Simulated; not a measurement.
**G0W0 on several functionals: CaH2O2 (Portlandite)**

One-shot GW is not self-consistent; how far does the start matter for CaH2O2 (Portlandite)?

Method: G0W0 on several functionals, plane waves, PAW.

This is a report of a sequence of runs, with most program output left out.

In doubt: masses and optical values from hybrid runs of this build are listed as unsure (step 4), which bears on the screening that GW takes from such a start.

## 1. Starting point

Symmetry: P-3m1, No. 164, trigonal system. The conventional cell has a = 3.589 Å, b = 3.589 Å, c = 4.911 Å, α = 90.00°, β = 90.00°, γ = 120.00°. Nearest to Ca lie 6 O at 2.36 Å. Nearest to H lie 1 O at 0.97 Å. Nearest to O lie 1 H at 0.97 Å and 3 Ca at 2.36 Å. Farther neighbours and most contacts between anions are not listed.

Coordinates:

```cif
data_structure
_symmetry_space_group_name_H-M 'P 1'
_symmetry_Int_Tables_number 1
_cell_length_a 3.5890
_cell_length_b 3.5890
_cell_length_c 4.9110
_cell_angle_alpha 90.000
_cell_angle_beta 90.000
_cell_angle_gamma 120.000
_cell_volume 54.78
loop_
_atom_site_label
_atom_site_type_symbol
_atom_site_fract_x
_atom_site_fract_y
_atom_site_fract_z
_atom_site_occupancy
Ca1 Ca 0.00000 0.00000 0.00000 1
H2 H 0.33333 0.66667 0.56975 1
H3 H 0.66667 0.33333 0.43025 1
O4 O 0.33333 0.66667 0.76826 1
O5 O 0.66667 0.33333 0.23174 1
```

Geometry: measured cell, ions relaxed with PBEsol. The runs that relaxed it are not among those shown. The default PAW set here is soft_2. Its files were made with PBE.

## 2. G0W0 on LDA

Now the one-shot GW correction: screening in the RPA, then the self-energy of the levels asked for.

This step: G0W0 on LDA, plane waves, PAW.

input.yaml

```yaml
crystal:
  lattice:
    - [3.589, 0.0, 0.0]
    - [-1.7945, 3.1081651742, 0.0]
    - [0.0, 0.0, 4.911]
  atoms:
    - { symbol: Ca, position: [0.0, 0.0, 0.0] }
    - { symbol: H, position: [0.3333333333, 0.6666666667, 0.5697504016] }
    - { symbol: H, position: [0.6666666667, 0.3333333333, 0.4302495984] }
    - { symbol: O, position: [0.3333333333, 0.6666666667, 0.7682643583] }
    - { symbol: O, position: [0.6666666667, 0.3333333333, 0.2317356417] }
kpoints:
  mp_grid: { grid: [6, 6, 4] }
hamiltonian:
  xc: lda
scf:
  occupations: { method: fixed }
gw:
  n_empty_bands: 163
  ecut_chi: 120
  qp_bands: [v2, c2]
  qp_kpoints: band_edges
  screening: { model: contour_deformation }
```

Run with:

```console
$ dft run input.yaml --threads 3 --pin off --max-ram 92160MiB --backend cuda --events-out ev --progress --plain --runs-dir out --devices 1 --max-vram 13GiB
```

Elapsed: 34 s, on 1 × NVIDIA H100 80GB HBM3 (shared by 6 runs) with 3 threads of AMD EPYC 7R13 (Zen 3), shared host; peak memory 1.2 GiB; 56 s of CPU time.

Numbers from this step:

```
bands summed                                 : 175
RPA ε∞ on this mesh (eigenvalues)            : 2.507, 2.722, 2.722
plane waves in the screening matrix          : 183
q-points in the mesh                         : 144
G0W0 gap on the mesh                         : 6.451 eV
k of the valence top                         : 0, 0, 0
k of the conduction bottom                   : 0, 0, 0
starting gap on the mesh                     : 3.890 eV
Z at the valence top                         : 0.7678
Z at the conduction bottom                   : 0.8483
least direct G0W0 gap on the computed points : 6.451 eV
```

The gap on the mesh goes from 3.89 eV to 6.45 eV, a correction of +2.56 eV. Between the two edge states, bare exchange in place of the xc potential would open the gap by 10.41 eV, and correlation takes back 7.85 eV.

## 3. G0W0 on PBEsol

The same correction from a different start measures what one shot leaves open.

This step: G0W0 on PBEsol, plane waves, PAW.

input.yaml: that of step 2 with these lines changed.

```diff
@@ -14,3 +14,3 @@
 hamiltonian:
-  xc: lda
+  xc: pbesol
 scf:
```

The job ended after 37 s (1 × NVIDIA H100 80GB HBM3 (shared by 6 runs) with 3 threads; peak memory 1.2 GiB).

This step gave:

```
bands summed                                 : 175
RPA ε∞ on this mesh (eigenvalues)            : 2.467, 2.665, 2.665
plane waves in the screening matrix          : 183
q-points in the mesh                         : 144
G0W0 gap on the mesh                         : 6.525 eV
k of the valence top                         : 0, 0, 0
k of the conduction bottom                   : 0, 0, 0
starting gap on the mesh                     : 4.027 eV
Z at the valence top                         : 0.7709
Z at the conduction bottom                   : 0.8508
least direct G0W0 gap on the computed points : 6.525 eV
```

Against the run with 6×6×4 mesh, 163 empty bands, screening to 120 eV on LDA, the gap moves by +0.07 eV, while the start moved by +0.14 eV.

## 4. G0W0 on HSE06

This step: G0W0 on HSE06, plane waves, PAW.

input.yaml: that of step 3 with these lines changed.

```diff
@@ -14,3 +14,3 @@
 hamiltonian:
-  xc: pbesol
+  xc: hse06
 scf:
```

Elapsed: 55 s, on 1 × NVIDIA H100 80GB HBM3 (shared by 6 runs) with 3 threads; peak memory 1.5 GiB; 66 s of CPU time.

Numbers from this step:

```yaml
bands_summed: 175
rpa_eps_infinity_on_this_mesh_eigenvalues: 2.138, 2.219, 2.219
plane_waves_in_the_screening_matrix: 183
g0w0_gap_on_the_mesh: 7.459 eV
k_of_the_valence_top: 0, 0, 0
k_of_the_conduction_bottom: 0, 0, 0
starting_gap_on_the_mesh: 5.922 eV
least_direct_g0w0_gap_on_the_computed_points: 7.459 eV
```

Against the run with 6×6×4 mesh, 163 empty bands, screening to 120 eV on PBEsol, the gap moves by +0.93 eV, while the start moved by +1.89 eV.

## 5. Side by side

All on the 6×6×4 mesh with 163 empty bands and screening to 120 eV. Times are wall times on 1 × NVIDIA H100 80GB HBM3 (shared by 6 runs) with 3 threads of AMD EPYC 7R13 (Zen 3), shared host, good to a factor of about two.

| start | starting gap (eV) | shift (eV) | G0W0 gap (eV) | RPA ε∞ (harmonic mean) | Z (valence, conduction) | time |
| --- | --- | --- | --- | --- | --- | --- |
| LDA | 3.89 | +2.56 | 6.45 | 2.65 | 0.77, 0.85 | 34 s |
| PBEsol | 4.03 | +2.50 | 6.53 | 2.60 | 0.77, 0.85 | 37 s |
| HSE06 | 5.92 | +1.54 | 7.46 | 2.19 | 0.81, 0.88 | 55 s |

How the two edges are built up, in eV (the quasiparticle level is the starting level plus Σx plus Σc less Vxc):

| run | edge | start | Σx | Σc | Vxc | Z | QP |
| --- | --- | --- | --- | --- | --- | --- | --- |
| LDA | valence top | 2.53 | -26.12 | 4.41 | -20.45 | 0.77 | 1.27 |
| LDA | conduction bottom | 6.42 | -6.25 | -3.44 | -11.00 | 0.85 | 7.72 |
| PBEsol | valence top | 2.78 | -26.14 | 4.44 | -20.23 | 0.77 | 1.32 |
| PBEsol | conduction bottom | 6.81 | -6.17 | -3.37 | -10.58 | 0.85 | 7.84 |
| HSE06 | valence top | 1.63 | -26.28 | 3.85 | -21.67 | 0.81 | 0.86 |
| HSE06 | conduction bottom | 7.55 | -5.76 | -3.08 | -9.62 | 0.88 | 8.32 |

For a hybrid start, Vxc holds its share of exact exchange.

## 6. Results

```
G0W0@LDA     : 6.45 eV (start 3.89 eV)
G0W0@PBEsol  : 6.53 eV (start 4.03 eV)
G0W0@HSE06   : 7.46 eV (start 5.92 eV)
known limits : not at the basis limit
```

**Reading.** The starting gaps span 2.03 eV and the G0W0 gaps 1.01 eV. Between LDA and HSE06, 1.01 eV of the 2.03 eV survives, 50 %. HSE06 screens less than LDA (ε∞ 2.19 against 2.65). Of the 1.01 eV by which its G0W0 gap is higher, the correlation part gives +0.92 eV, and exchange with the one-particle terms, which follow the orbitals, +0.09 eV. The smallest correction, +1.54 eV, is on HSE06, the start nearest to reproducing itself. Bands and cutoff are finite, so the gap is not at the basis limit. The miss can reach some tenths of an eV and take either sign; the mesh is an error of its own.

[Paths, hosts, dates, memory and timing lines, banners, echoed tables and standing remarks are left out of the program output.]

[Logs are printed without paths, hosts, clocks, repeated set-up lines and the standing remarks that a program may print on its own settings, such as how far it seeks lower states.]

[Runs of the session that timed out or met a known fault of the program may be left out.]

[Cells called generated may have been cut or substituted from an entry of the Crystallography Open Database or the Materials Project.]

[Hosts, paths, dates, database ids (printed as entryN), source tags and the programs' standing remarks are cut or masked in the printed files.]
